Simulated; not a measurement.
**Charge state −1 of Mn_B in BP (F-43m)**

Wanted: the geometry of Mn_B at charge −1 in BP (F-43m), and the states that it brings. We take a cell of 54 host atoms with 1 B taken out and 1 Mn put in.

Program: an electronic-structure code. Level of theory: plane-wave PAW DFT, r2SCAN; relaxation and single points of a defect supercell at fixed charge in a uniform background. Results are calculated unless marked as measured.

## (1) The starting structure

The cell holds 54 atoms: 26 B, 27 P and 1 Mn. Its edges and angles: a = 9.623 Å, b = 9.623 Å, c = 9.623 Å, α = 60.0°, β = 60.0°, γ = 60.0°. It derives from BP (space group F-43m). Nearest the centre at fractional (0.667, 0.333, 0.667): Mn47 at 0.00 Å, P22 at 1.96 Å, P40 at 1.96 Å, P24 at 1.96 Å, P28 at 1.96 Å, B41 at 3.21 Å, B35 at 3.21 Å, B29 at 3.21 Å. The cell carries charge −1.

Screening for the image-charge correction: ε∞ = 9.31, ε0 = 9.42, computed on the host (DFPT, PBEsol, on the r2SCAN cell), and a cell off the functional's own equilibrium shifts the ionic part.

The cell's shortest repeat is 9.6 Å.

The total moment is held at 1 μB.

## (2) Geometry, r2SCAN

Each atom starts 0.05 Å or so off its site in a random direction: a symmetric start keeps its symmetry, and would miss off-centre moves and Jahn–Teller distortions. Forces are taken on a 2×2×2 shifted mesh. The cell holds 1 electron more than the neutral one, with a uniform background that keeps it neutral on the whole. The electron count is odd, so at least one spin is unpaired; this run locks the moment at 1 μB.

qm1_M1.relax/input.yaml

```yaml
crystal:
  lattice:
    - [0.0, 6.80455623, 6.80455623]
    - [6.80455623, 0.0, 6.80455623]
    - [6.80455623, 6.80455623, 0.0]
  atoms:
    - { symbol: B, position: [0.0, 0.0, 0.0] }
    - { symbol: P, position: [0.25, 0.25, 0.25] }
    - { symbol: B, position: [0.0, 0.0, 0.33333333] }
    - { symbol: P, position: [0.25, 0.25, 0.58333333] }
    - { symbol: B, position: [0.0, 0.0, 0.66666667] }
    - { symbol: P, position: [0.25, 0.25, 0.91666667] }
    - { symbol: B, position: [0.0, 0.33333333, 0.0] }
    - { symbol: P, position: [0.25, 0.58333333, 0.25] }
    - { symbol: B, position: [0.0, 0.33333333, 0.33333333] }
    - { symbol: P, position: [0.25, 0.58333333, 0.58333333] }
    - { symbol: B, position: [0.0, 0.33333333, 0.66666667] }
    - { symbol: P, position: [0.25, 0.58333333, 0.91666667] }
    - { symbol: B, position: [0.0, 0.66666667, 0.0] }
    - { symbol: P, position: [0.25, 0.91666667, 0.25] }
    - { symbol: B, position: [0.0, 0.66666667, 0.33333333] }
    - { symbol: P, position: [0.25, 0.91666667, 0.58333333] }
    - { symbol: B, position: [0.0, 0.66666667, 0.66666667] }
    - { symbol: P, position: [0.25, 0.91666667, 0.91666667] }
    - { symbol: B, position: [0.33333333, 0.0, 0.0] }
    - { symbol: P, position: [0.58333333, 0.25, 0.25] }
    - { symbol: B, position: [0.33333333, 0.0, 0.33333333] }
    - { symbol: P, position: [0.58333333, 0.25, 0.58333333] }
    - { symbol: B, position: [0.33333333, 0.0, 0.66666667] }
    - { symbol: P, position: [0.58333333, 0.25, 0.91666667] }
    - { symbol: B, position: [0.33333333, 0.33333333, 0.0] }
    - { symbol: P, position: [0.58333333, 0.58333333, 0.25] }
    - { symbol: B, position: [0.33333333, 0.33333333, 0.33333333] }
    - { symbol: P, position: [0.58333333, 0.58333333, 0.58333333] }
    - { symbol: B, position: [0.33333333, 0.33333333, 0.66666667] }
    - { symbol: P, position: [0.58333333, 0.58333333, 0.91666667] }
    - { symbol: B, position: [0.33333333, 0.66666667, 0.0] }
    - { symbol: P, position: [0.58333333, 0.91666667, 0.25] }
    - { symbol: B, position: [0.33333333, 0.66666667, 0.33333333] }
    - { symbol: P, position: [0.58333333, 0.91666667, 0.58333333] }
    - { symbol: B, position: [0.33333333, 0.66666667, 0.66666667] }
    - { symbol: P, position: [0.58333333, 0.91666667, 0.91666667] }
    - { symbol: B, position: [0.66666667, 0.0, 0.0] }
    - { symbol: P, position: [0.91666667, 0.25, 0.25] }
    - { symbol: B, position: [0.66666667, 0.0, 0.33333333] }
    - { symbol: P, position: [0.91666667, 0.25, 0.58333333] }
    - { symbol: B, position: [0.66666667, 0.0, 0.66666667] }
    - { symbol: P, position: [0.91666667, 0.25, 0.91666667] }
    - { symbol: B, position: [0.66666667, 0.33333333, 0.0] }
    - { symbol: P, position: [0.91666667, 0.58333333, 0.25] }
    - { symbol: B, position: [0.66666667, 0.33333333, 0.33333333] }
    - { symbol: P, position: [0.91666667, 0.58333333, 0.58333333] }
    - { symbol: Mn, position: [0.66666667, 0.33333333, 0.66666667], spin: 1.0 }
    - { symbol: P, position: [0.91666667, 0.58333333, 0.91666667] }
    - { symbol: B, position: [0.66666667, 0.66666667, 0.0] }
    - { symbol: P, position: [0.91666667, 0.91666667, 0.25] }
    - { symbol: B, position: [0.66666667, 0.66666667, 0.33333333] }
    - { symbol: P, position: [0.91666667, 0.91666667, 0.58333333] }
    - { symbol: B, position: [0.66666667, 0.66666667, 0.66666667] }
    - { symbol: P, position: [0.91666667, 0.91666667, 0.91666667] }
  host:
    repeats: [3, 3, 3]
    atoms:
      - { symbol: B, position: [0.0, 0.0, 0.0] }
      - { symbol: P, position: [0.75, 0.75, 0.75] }
total_charge: -1
basis:
  ecutwfc: 500
  xc_grid: 2
hamiltonian:
  xc: r2scan
  pseudopotentials: { kind: paw, paw: { folder: soft_1 } }
kpoints:
  mp_grid: { grid: [2, 2, 2], shift: [0.5, 0.5, 0.5] }
magnetization:
  spin_polarized: true
  initial_magnetization: 1
  spin_locking: { lock_magnetization: hard }
scf:
  occupations: { method: fixed }
  max_iter: 80
output:
  forces: true
  charged_corrections:
    epsilon: 9.31
    static_epsilon: 9.42
    defect_position: [0.666667, 0.333333, 0.666667]
relax:
  f_tol: 0.02
  max_steps: 80
  random_displacement: { amplitude: 0.05, seed: 1778 }
checkpoint:
  write: "../qm1_M1.relax.run"
  compress: false
  write_wavefunctions: true
  write_every: 100000
```

On the command line:

```console
$ dft run input.yaml --threads 4 --pin off --max-ram 7536MiB --backend cpu --events-out ev --progress --plain --runs-dir out
```

Numbers of over 12 decimals in the logs are rounded to 6 here.

Log:

```text
[... repeated set-up lines and file paths are left out, and long positions are rounded to six places ...]
Warning: This run holds its total moment fixed (magnetization.spin_locking.lock_magnetization: hard) and mixes its density by anderson or broyden (scf.mixing.algorithm, typed or taken by auto). [...]
Engine: dft, aarch64-unknown-linux-gnu
Pseudopotentials: kind: paw
Pseudopotential: B, paw, valence charge 3, recommended cutoff 500 eV (meta_gga), soft_1/B.paw
Pseudopotential: P, paw, valence charge 5, recommended cutoff 500 eV (meta_gga), soft_1/P.paw
Pseudopotential: Mn, paw, valence charge 15, recommended cutoff 500 eV (meta_gga), soft_1/Mn.paw
Functional definition: r2SCAN
  parameter k0 = 0.174
  parameter k1 = 0.065
  parameter a1 = 4.9479
  exchange = r2scan_x(k0 = k0, k1 = k1, a1 = a1)
  correlation = r2scan_c
Crystal: 54 atoms, lattice volume = 630.129 Å³
Basis set: ecut = 500 eV, 16049 PW (Γ), exchange–correlation on 144×144×144 points (8 copies of the dense FFT grid, shifted against one another)
Bands: 169, of which v1, the nominal top of the filled ones, is band 115 counted from 1 (114 counted from 0)
Symmetry: 1 space group operations
k-points: 4 of 8 (time reversal used)
Non-local potential: B, projectors of the file, l = 0: 2, l = 1: 2, l = 2: 1
Non-local potential: P, projectors of the file, l = 0: 2, l = 1: 2, l = 2: 1
Non-local potential: Mn, projectors of the file, l = 0: 3, l = 1: 2, l = 2: 3, l = 3: 1
PAW form: soft (Blöchl's): semilocal exchange-correlation on the pseudo side does not see the compensation charge
PAW frozen core: B, regenerated for the run's functional (the file was generated under x = pbe(κ = 0.804, μ = 0.219515), c = pbe(β = 0.066725))
PAW frozen core: P, regenerated for the run's functional (the file was generated under x = pbe(κ = 0.804, μ = 0.219515), c = pbe(β = 0.066725))
PAW frozen core: Mn, regenerated for the run's functional (the file was generated under x = pbe(κ = 0.804, μ = 0.219515), c = pbe(β = 0.066725))
PAW one-centre angular grid: B, 302 points (default); XC on 223 of its mesh's 2233 points in the sphere
PAW one-centre angular grid: P, 302 points (default); XC on 160 Gauss nodes
PAW one-centre angular grid: Mn, 590 points (default); XC on 160 Gauss nodes
Initial density: superposition of atomic densities (chi_scale 0.1, normalization cell, long waves kept (reshape's long-wave potential 0.16 eV rms))
Starting moments: Σ|m| = 1 μB on 1 of 54 sites
Initial wavefunctions: pseudopotential atomic-orbital guess
Functional: x = r2scan, c = r2scan; τ floored in thin density (d = 2e-4 eV/Å³)
SCF iter   1: F=—  HF=-28502.551871 eV  |F-HF|=—  |Δ(HF+E_count)|=         —  Δρ=7.45e-2 (↑6.01e-2 ↓7.45e-2)  dr2=1.71e2  dr2_τ=1.65e0  dr2_m=4.91e-1  M=1.000 μB ∫|m|=1.010 μB  β_m=1.20  ethr=3.10e-3  ⟨swp⟩=5.0  Hψ=4930  notcnv=0  defer=400
preconditioner: auto → Resta (q_TF=auto, 2.305 Å⁻¹)  ε∞=4.6  [insulator: Δε(μ)=0.146 eV  Ē_g=11.575 eV  n_scr=136 (ndim 8)  ℏωp=22.0 eV  f_vac=0.000  ε∞_Penn≈4.6]
spin=Collinear: Resta preconditioning applied to the charge; magnetization (m = ρ↑ − ρ↓) channel mixes plain (no charge-response kernel on spin).
SCF iter   2: F=—  HF=-28490.441091 eV  |F-HF|=—  |Δ(HF+E_count)|=    1.21e1  Δρ=5.74e-2 (↑5.59e-2 ↓5.74e-2)  dr2=7.74e1  dr2_τ=5.63e-1  dr2_m=1.29e-2  M=1.000 μB ∫|m|=1.036 μB  β_m=1.20  ethr=3.10e-3  ⟨swp⟩=5.6  Hψ=2705  notcnv=0  defer=404  κ⁻¹=1.0e0(r=1)
SCF iter   3: F=—  HF=-28484.411306 eV  |F-HF|=—  |Δ(HF+E_count)|=    6.03e0  Δρ=2.66e-2 (↑2.66e-2 ↓2.51e-2)  dr2=2.07e1  dr2_τ=3.77e-2  dr2_m=6.76e-2  M=1.000 μB ∫|m|=1.090 μB  β_m=1.20  ethr=3.10e-3  ⟨swp⟩=3.8  Hψ=2433  notcnv=0  defer=411  κ⁻¹=1.0e-2(r=2)
SCF iter   4: F=—  HF=-28481.432390 eV  |F-HF|=—  |Δ(HF+E_count)|=    2.98e0  Δρ=1.12e-2 (↑1.12e-2 ↓8.94e-3)  dr2=1.74e0  dr2_τ=1.47e-2  dr2_m=1.52e-1  M=1.000 μB ∫|m|=1.200 μB  β_m=1.20  ethr=3.10e-3  ⟨swp⟩=3.0  Hψ=2397  notcnv=0  defer=409  κ⁻¹=2.9e-3(r=3)
SCF iter   5: F=—  HF=-28481.626877 eV  |F-HF|=—  |Δ(HF+E_count)|=   1.94e-1  Δρ=4.99e-3 (↑4.99e-3 ↓4.91e-3)  dr2=6.56e-1  dr2_τ=2.28e-3  dr2_m=8.41e-4  M=1.000 μB ∫|m|=1.138 μB  β_m=1.20  ethr=7.62e-4  ⟨swp⟩=2.0  Hψ=2309  notcnv=0  defer=407  κ⁻¹=5.9e-4(r=4)
SCF iter   6: F=—  HF=-28481.605366 eV  |F-HF|=—  |Δ(HF+E_count)|=   2.15e-2  Δρ=2.19e-3 (↑1.76e-3 ↓2.19e-3)  dr2=9.07e-2  dr2_τ=6.10e-4  dr2_m=4.53e-3  M=1.000 μB ∫|m|=1.097 μB  β_m=1.20  ethr=2.86e-4  ⟨swp⟩=2.4  Hψ=1904  notcnv=0  defer=420  κ⁻¹=1.1e-4(r=5)
SCF iter   7: F=—  HF=-28481.621270 eV  |F-HF|=—  |Δ(HF+E_count)|=   1.59e-2  Δρ=7.10e-4 (↑7.06e-4 ↓7.10e-4)  dr2=7.76e-3  dr2_τ=2.10e-4  dr2_m=5.69e-5  M=1.000 μB ∫|m|=1.113 μB  β_m=1.20  ethr=3.96e-5  ⟨swp⟩=3.0  Hψ=1914  notcnv=0  defer=420  κ⁻¹=7.8e-6(r=6)
SCF iter   8: F=—  HF=-28481.623111 eV  |F-HF|=—  |Δ(HF+E_count)|=   1.84e-3  Δρ=4.45e-4 (↑4.45e-4 ↓4.38e-4)  dr2=2.33e-3  dr2_τ=7.37e-5  dr2_m=9.86e-5  M=1.000 μB ∫|m|=1.121 μB  β_m=1.20  ethr=3.39e-6  ⟨swp⟩=2.0  Hψ=2284  notcnv=0  defer=420  κ⁻¹=2.0e-6(r=7)
SCF iter   9: F=—  HF=-28481.624547 eV  |F-HF|=—  |Δ(HF+E_count)|=   1.44e-3  Δρ=1.66e-4 (↑1.42e-4 ↓1.66e-4)  dr2=5.26e-4  dr2_τ=4.23e-6  dr2_m=3.82e-6  M=1.000 μB ∫|m|=1.118 μB  β_m=1.20  ethr=1.02e-6  ⟨swp⟩=3.0  Hψ=2404  notcnv=0  defer=420  κ⁻¹=2.3e-7(r=8)
SCF iter  10: F=—  HF=-28481.624663 eV  |F-HF|=—  |Δ(HF+E_count)|=   1.17e-4  Δρ=7.10e-5 (↑7.10e-5 ↓5.01e-5)  dr2=9.30e-5  dr2_τ=4.47e-7  dr2_m=2.69e-6  M=1.000 μB ∫|m|=1.116 μB  β_m=1.20  ethr=2.30e-7  ⟨swp⟩=2.0  Hψ=1885  notcnv=0  defer=420  κ⁻¹=3.0e-7(r=8)
SCF iter  11: F=—  HF=-28481.624675 eV  |F-HF|=—  |Δ(HF+E_count)|=   1.17e-5  Δρ=2.39e-5 (↑2.39e-5 ↓2.38e-5)  dr2=1.71e-5  dr2_τ=9.72e-8  dr2_m=1.30e-7  M=1.000 μB ∫|m|=1.116 μB  β_m=1.20  ethr=4.06e-8  ⟨swp⟩=2.0  Hψ=1885  notcnv=0  defer=420  κ⁻¹=9.7e-7(r=8)
SCF iter  12: F=-28481.624673 eV  HF=-28481.624674 eV  |F-HF|=1.19e-6  |Δ(HF+E_count)|=   1.25e-6  Δρ=8.40e-6 (↑8.13e-6 ↓8.40e-6)  dr2=1.70e-6  dr2_τ=4.23e-8  dr2_m=2.05e-8  M=1.000 μB ∫|m|=1.116 μB  ethr=4.37e-9  ⟨swp⟩=4.1  Hψ=3400  notcnv=0
SCF 1 converged in 12 iterations: F = -28481.624673 eV  dr2 = 1.70e-6
  greatest PAW one-centre occupation: 1.000 electrons in one spin orbital (limit 2), on the Mn atom at site 46 (counted from 0), in its partial waves of l = 1
relax step   1: F+E_penalty+E_count = -28481.62467262 eV  Δ(F+E_penalty+E_count) = +0.000e0 eV  max|allowed force component| = 4.015e0 eV/Å  Δτ_max = 0.0000 Å  (12 SCF iters, dr2 threshold 1.00e-5 eV, accepted)
[... the SCF cycles and remarks between the steps are left out from here to the last step ...]
[...]
SCF iter   4: F=—  HF=-28484.076534 eV  |F-HF|=—  |Δ(HF+E_count)|=   2.89e-5  Δρ=1.03e-4 (↑1.03e-4 ↓1.02e-4)  dr2=1.47e-4  dr2_τ=1.52e-6  dr2_m=1.46e-7  M=1.000 μB ∫|m|=1.216 μB  β_m=1.20  ethr=1.44e-7  ⟨swp⟩=2.6  Hψ=1882  notcnv=0  defer=416  κ⁻¹=4.9e-2(r=3)
SCF iter   5: F=—  HF=-28484.076547 eV  |F-HF|=—  |Δ(HF+E_count)|=   1.34e-5  Δρ=3.06e-5 (↑3.06e-5 ↓3.00e-5)  dr2=1.05e-5  dr2_τ=1.10e-7  dr2_m=1.17e-7  M=1.000 μB ∫|m|=1.217 μB  β_m=1.20  ethr=6.43e-8  ⟨swp⟩=2.5  Hψ=1891  notcnv=0  defer=416  κ⁻¹=1.7e-3(r=4)
SCF iter   6: F=—  HF=-28484.076332 eV  |F-HF|=—  |Δ(HF+E_count)|=   2.16e-4  Δρ=1.32e-5 (↑1.26e-5 ↓1.32e-5)  dr2=2.18e-6  dr2_τ=1.94e-8  dr2_m=5.14e-8  M=1.000 μB ∫|m|=1.217 μB  β_m=1.20  ethr=4.59e-9  ⟨swp⟩=2.9  Hψ=1895  notcnv=0  defer=414  κ⁻¹=9.0e-4(r=5)
SCF iter   7: F=—  HF=-28484.076334 eV  |F-HF|=—  |Δ(HF+E_count)|=   2.24e-6  Δρ=4.07e-6 (↑4.07e-6 ↓3.76e-6)  dr2=2.39e-7  dr2_τ=1.96e-9  dr2_m=1.12e-8  M=1.000 μB ∫|m|=1.218 μB  β_m=1.20  ethr=9.50e-10  ⟨swp⟩=3.0  Hψ=1904  notcnv=0  defer=414  κ⁻¹=4.5e-5(r=6)
SCF iter   8: F=—  HF=-28484.076334 eV  |F-HF|=—  |Δ(HF+E_count)|=   4.47e-7  Δρ=2.23e-6 (↑2.02e-6 ↓2.23e-6)  dr2=5.13e-8  dr2_τ=6.92e-10  dr2_m=6.21e-9  M=1.000 μB ∫|m|=1.218 μB  β_m=1.20  ethr=4.37e-11  ⟨swp⟩=5.4  Hψ=3693  notcnv=0  κ⁻¹=1.2e-5(r=7)
SCF iter   9: F=-28484.076335 eV  HF=-28484.076335 eV  |F-HF|=7.51e-8  |Δ(HF+E_count)|=   1.95e-7  Δρ=9.73e-7 (↑9.73e-7 ↓9.29e-7)  dr2=9.24e-9  dr2_τ=1.10e-10  dr2_m=1.54e-9  M=1.000 μB ∫|m|=1.218 μB  ethr=2.24e-11  ⟨swp⟩=5.0  Hψ=3439  notcnv=0
SCF 4 converged in 9 iterations: F = -28484.076335 eV  dr2 = 9.24e-9
relax step   4: F+E_penalty+E_count = -28484.07633464 eV  Δ(F+E_penalty+E_count) = -1.502e-3 eV  max|allowed force component| = 1.611e-2 eV/Å  Δτ_max = 0.0079 Å  (9 SCF iters, accepted)
NSCF: frozen V_eff on 4 k-points
the band table was solved once a step of the walk had ended and its energy, with any forces and stress, was formed, with the checks that follow a solve (8126 applications of the Hamiltonian). They found nothing against the state; [...]
iter 1 solved again at ethr=4.04e-12 eV; its pass at ethr=3.10e-3 eV (dr2=9.25e-9 eV) is discarded
SCF iter   1: F=—  HF=-28484.076335 eV  |F-HF|=—  |Δ(HF+E_count)|=         —  Δρ=9.73e-7 (↑9.73e-7 ↓9.29e-7)  dr2=9.27e-9  dr2_τ=1.10e-10  dr2_m=1.53e-9  M=1.000 μB ∫|m|=1.218 μB  β_m=1.20  ethr=4.04e-12  ⟨swp⟩=1.0  Hψ=3776  notcnv=0
SCF iter   2: F=-28484.076335 eV  HF=-28484.076335 eV  |F-HF|=5.37e-8  |Δ(HF+E_count)|=   3.10e-8  Δρ=8.72e-7 (↑6.52e-7 ↓8.72e-7)  dr2=5.52e-9  dr2_τ=6.03e-11  dr2_m=1.16e-9  M=1.000 μB ∫|m|=1.218 μB  ethr=4.04e-12  ⟨swp⟩=3.6  Hψ=3225  notcnv=0
SCF 5 converged in 2 iterations: F = -28484.076335 eV  dr2 = 5.52e-9
NSCF: frozen V_eff on 4 k-points
the band table was solved once a step of the walk had ended and its energy, with any forces and stress, was formed, with the checks that follow a solve (4999 applications of the Hamiltonian). They found nothing against the state; [...]
SCF converged after 2 iterations
Stability not checked: this state was not tested for a lower state beside it, because the mixer in use, unlike msr1, does not test its closes by its own steps (another_mixer; see scf.mixing.algorithm and scf.lower_state_search)
Magnetization: 1.0000 μB (115.0000 up, 114.0000 down)
Absolute magnetization: 1.2227 μB (∫|ρ↑−ρ↓|, with the PAW one-centre terms)
Spin contamination: 0.0407 ħ² per cell (⟨S²⟩ above its minimum at these occupations)
Per-site moments (μB) at R_I (Å): [(0.000375921, 0.810026), (0.00399768, 0.799404), (0.00074449, 0.810062), [... 51 left out ...]
Free energy (F): -28484.076335 eV
Harris-Foulkes:  -28484.076335 eV  (|F-HF|=5.37e-8)
Internal energy: -28484.076335 eV  (E = F + TS)
E sigma→0 (E₀):  -28484.076335 eV
Fermi energy:    10.990579 (↑ 10.990579, ↓ 10.017577) eV
--- Per-component energies (eV) ---
  E_band       = 242.325011
  E_kinetic    = 3568.138770
  E_local      = -5138.276969  (includes V_loc(G=0)·N_el)
  E_nonlocal   = 1511.720150
  E_hartree    = 1942.899728
  E_xc         = -2830.243248
  E_vxc        = -3080.516545  (∫ρ·V_xc dr)
  E_paw        = -18695.616574  (= ΣΔE_a)
  E_vpaw       = -648.745282  (= ΣTr[D̂ρ^β])
  E_aug_tail   = 0.000086  (compensation charges beyond the density's cutoff)
  E_vtau       = 144.204061  (kinetic-family band-sum trace: ∫τ·v_τ [+ j·A + Jᵃ·Aᵃ] dr)
  E_ewald      = -8839.482998
  E_core_change = -3.215281  (= ΣΔE_core)
  E_smearing   = -0.000000  (= −TS)
  E_closure    = 0.000000  (closes the sum)
  E_deformation_potential = -16.566252  (in the stress; not in F)
  Σ components = -28484.076335   (vs F -28484.076335, Δ=0.00e0)
--- Forces (eV/Å), atoms counted from 1 ---
  atom   1  B     -0.00226631     0.00089839     0.00090208
  atom   2  P      0.00067251    -0.00163801     0.00206142
  [... 19 atoms left out ...]
  atom  22  P      0.00468809     0.00627339     0.00255832
  [... 1 atom left out ...]
  atom  24  P     -0.00491297    -0.00704173    -0.00141108
  atom  25  B     -0.00183164     0.00243872     0.00059583
  [... 2 atoms left out ...]
  atom  28  P      0.00036227    -0.00226530    -0.00322322
  atom  29  B     -0.00991567    -0.00296288    -0.00483690
  [... 5 atoms left out ...]
  atom  35  B     -0.00359398     0.00170163    -0.00160038
  [... 4 atoms left out ...]
  atom  40  P     -0.00223839    -0.00055583    -0.00315220
  atom  41  B     -0.00205040    -0.00539466    -0.00419081
  [... 3 atoms left out ...]
  atom  45  B     -0.00417240    -0.00141464    -0.00594643
  [... 1 atom left out ...]
  atom  47  Mn     0.00862882     0.01146077     0.01609133
  [... 7 atoms left out ...]
  max |Σ_I F_I| component: 3.94e-3 eV/Å
--- Charged-cell corrections in eV (Makov–Payne, q = -1.000 e, ε = 9.420) ---
  F (periodic)     = -28484.076335  (uncorrected; the corrections below are reported, never added to it)
  E_corr1          = +0.257494  (monopole, q²α_M/2εL)
  F Makov-Payne    = -28483.818840  (F + E_corr1; no measured alignment; for a localised charge, not one spread in a band: unchecked)
  no potential alignment in this run, which stands beside a crystal: run the host's input off dft write-host-input, and read the two finished runs by dft place-levels (neither reads a slab, a wire or a sheet, whose cell leaves a vacuum)
--- Band table (eV; the first three rows and the last of 8) ---
  k-point 0 ↑: bands = ["-71.3579", "-38.9665", "-38.9648", "-38.9292", [... 161 left out ...] "15.8810", "15.8812", "16.0130", "16.1651"]
  k-point 1 ↑: bands = ["-71.3579", "-38.9665", "-38.9648", "-38.9292", [... 161 left out ...] "15.7826", "15.8649", "15.9048", "16.0661"]
  [... further k-points left out ...]
--- Relaxed structure (4 steps of the walk, 4 accepted, 0 SCFs on fresh bases) ---
  F+E_penalty+E_count = -28484.07633464 eV   max|allowed force component| = 1.611e-2 eV/Å
  atoms:
    - { symbol: B, position: [-0.000540, 0.000672, -0.000343] }
    - { symbol: P, position: [0.249206, 0.250804, 0.249403] }
    [... 19 atoms left out ...]
    - { symbol: P, position: [0.578382, 0.246086, 0.578513] }
    [... 1 atom left out ...]
    - { symbol: P, position: [0.576936, 0.244557, 0.933533] }
    - { symbol: B, position: [0.330707, 0.333555, 0.002721] }
    [... 2 atoms left out ...]
    - { symbol: P, position: [0.576980, 0.600839, 0.577162] }
    - { symbol: B, position: [0.331334, 0.333557, 0.666012] }
    [... 5 atoms left out ...]
    - { symbol: B, position: [0.330730, 0.670251, 0.666040] }
    [... 4 atoms left out ...]
    - { symbol: P, position: [0.933099, 0.244688, 0.577137] }
    - { symbol: B, position: [0.665859, -0.000961, 0.666000] }
    [... 3 atoms left out ...]
    - { symbol: B, position: [0.665846, 0.333542, 0.331495] }
    [... 1 atom left out ...]
    - { symbol: Mn, position: [0.667038, 0.334786, 0.667484] }
    [... 7 atoms left out ...]
```

Elapsed: 5.6 min, on 4 threads of Arm Neoverse V1, shared host; peak memory 3.7 GiB.

Step by step:

```
step  energy less that of the first step (eV)  largest force component (eV/Å)
   1                                   0.0000                          4.0151
   2                                  -2.0973                          0.8738
   3                                  -2.4502                          0.0792
   4                                  -2.4517                          0.0161
```

The atoms that moved most (Å, from the sites as typed, ahead of the random displacement, the mean shift of all atoms taken out):

```
atom      dx      dy      dz  length
 P24   0.075   0.075  -0.082   0.134
 P28   0.074  -0.081   0.074   0.133
 P40  -0.081   0.074   0.074   0.132
 P22  -0.062  -0.062  -0.062   0.108
 B37   0.005   0.018  -0.018   0.026
 B53   0.018  -0.007   0.017   0.026
  B9  -0.018   0.005   0.017   0.025
 B35   0.017  -0.018   0.005   0.025
```

The largest force component ends at 0.0161 eV/Å, within the tolerance of 0.02 eV/Å. The energy fell by 2.45 eV, counted from the randomly displaced start.

Neighbours of Mn47 at the end:

```
atom  distance (Å)
 P24         2.091
 P28         2.091
 P40         2.091
 P22         2.093
 B43         3.215
 B11         3.215
 B53         3.216
 B25         3.231
 B37         3.232
 B35         3.232
  B5         3.233
 B51         3.233
  B9         3.234
 B29         3.244
 B41         3.244
 B45         3.245
```

(Part 1 of 2 ends here.)

[Logs are printed without paths, hosts, clocks, repeated set-up lines and the standing remarks that a program may print on its own settings, such as how far it seeks lower states.]

[Hosts, paths, dates, database ids (printed as entryN), source tags and the programs' standing remarks are cut or masked in the printed files.]

[A defect's name tells the site on which it was built; relaxed atoms can leave that site.]

[For some hosts the program warned that the k-mesh of the response run may be too coarse for force constants and the static dielectric constant; such warnings are not shown here.]
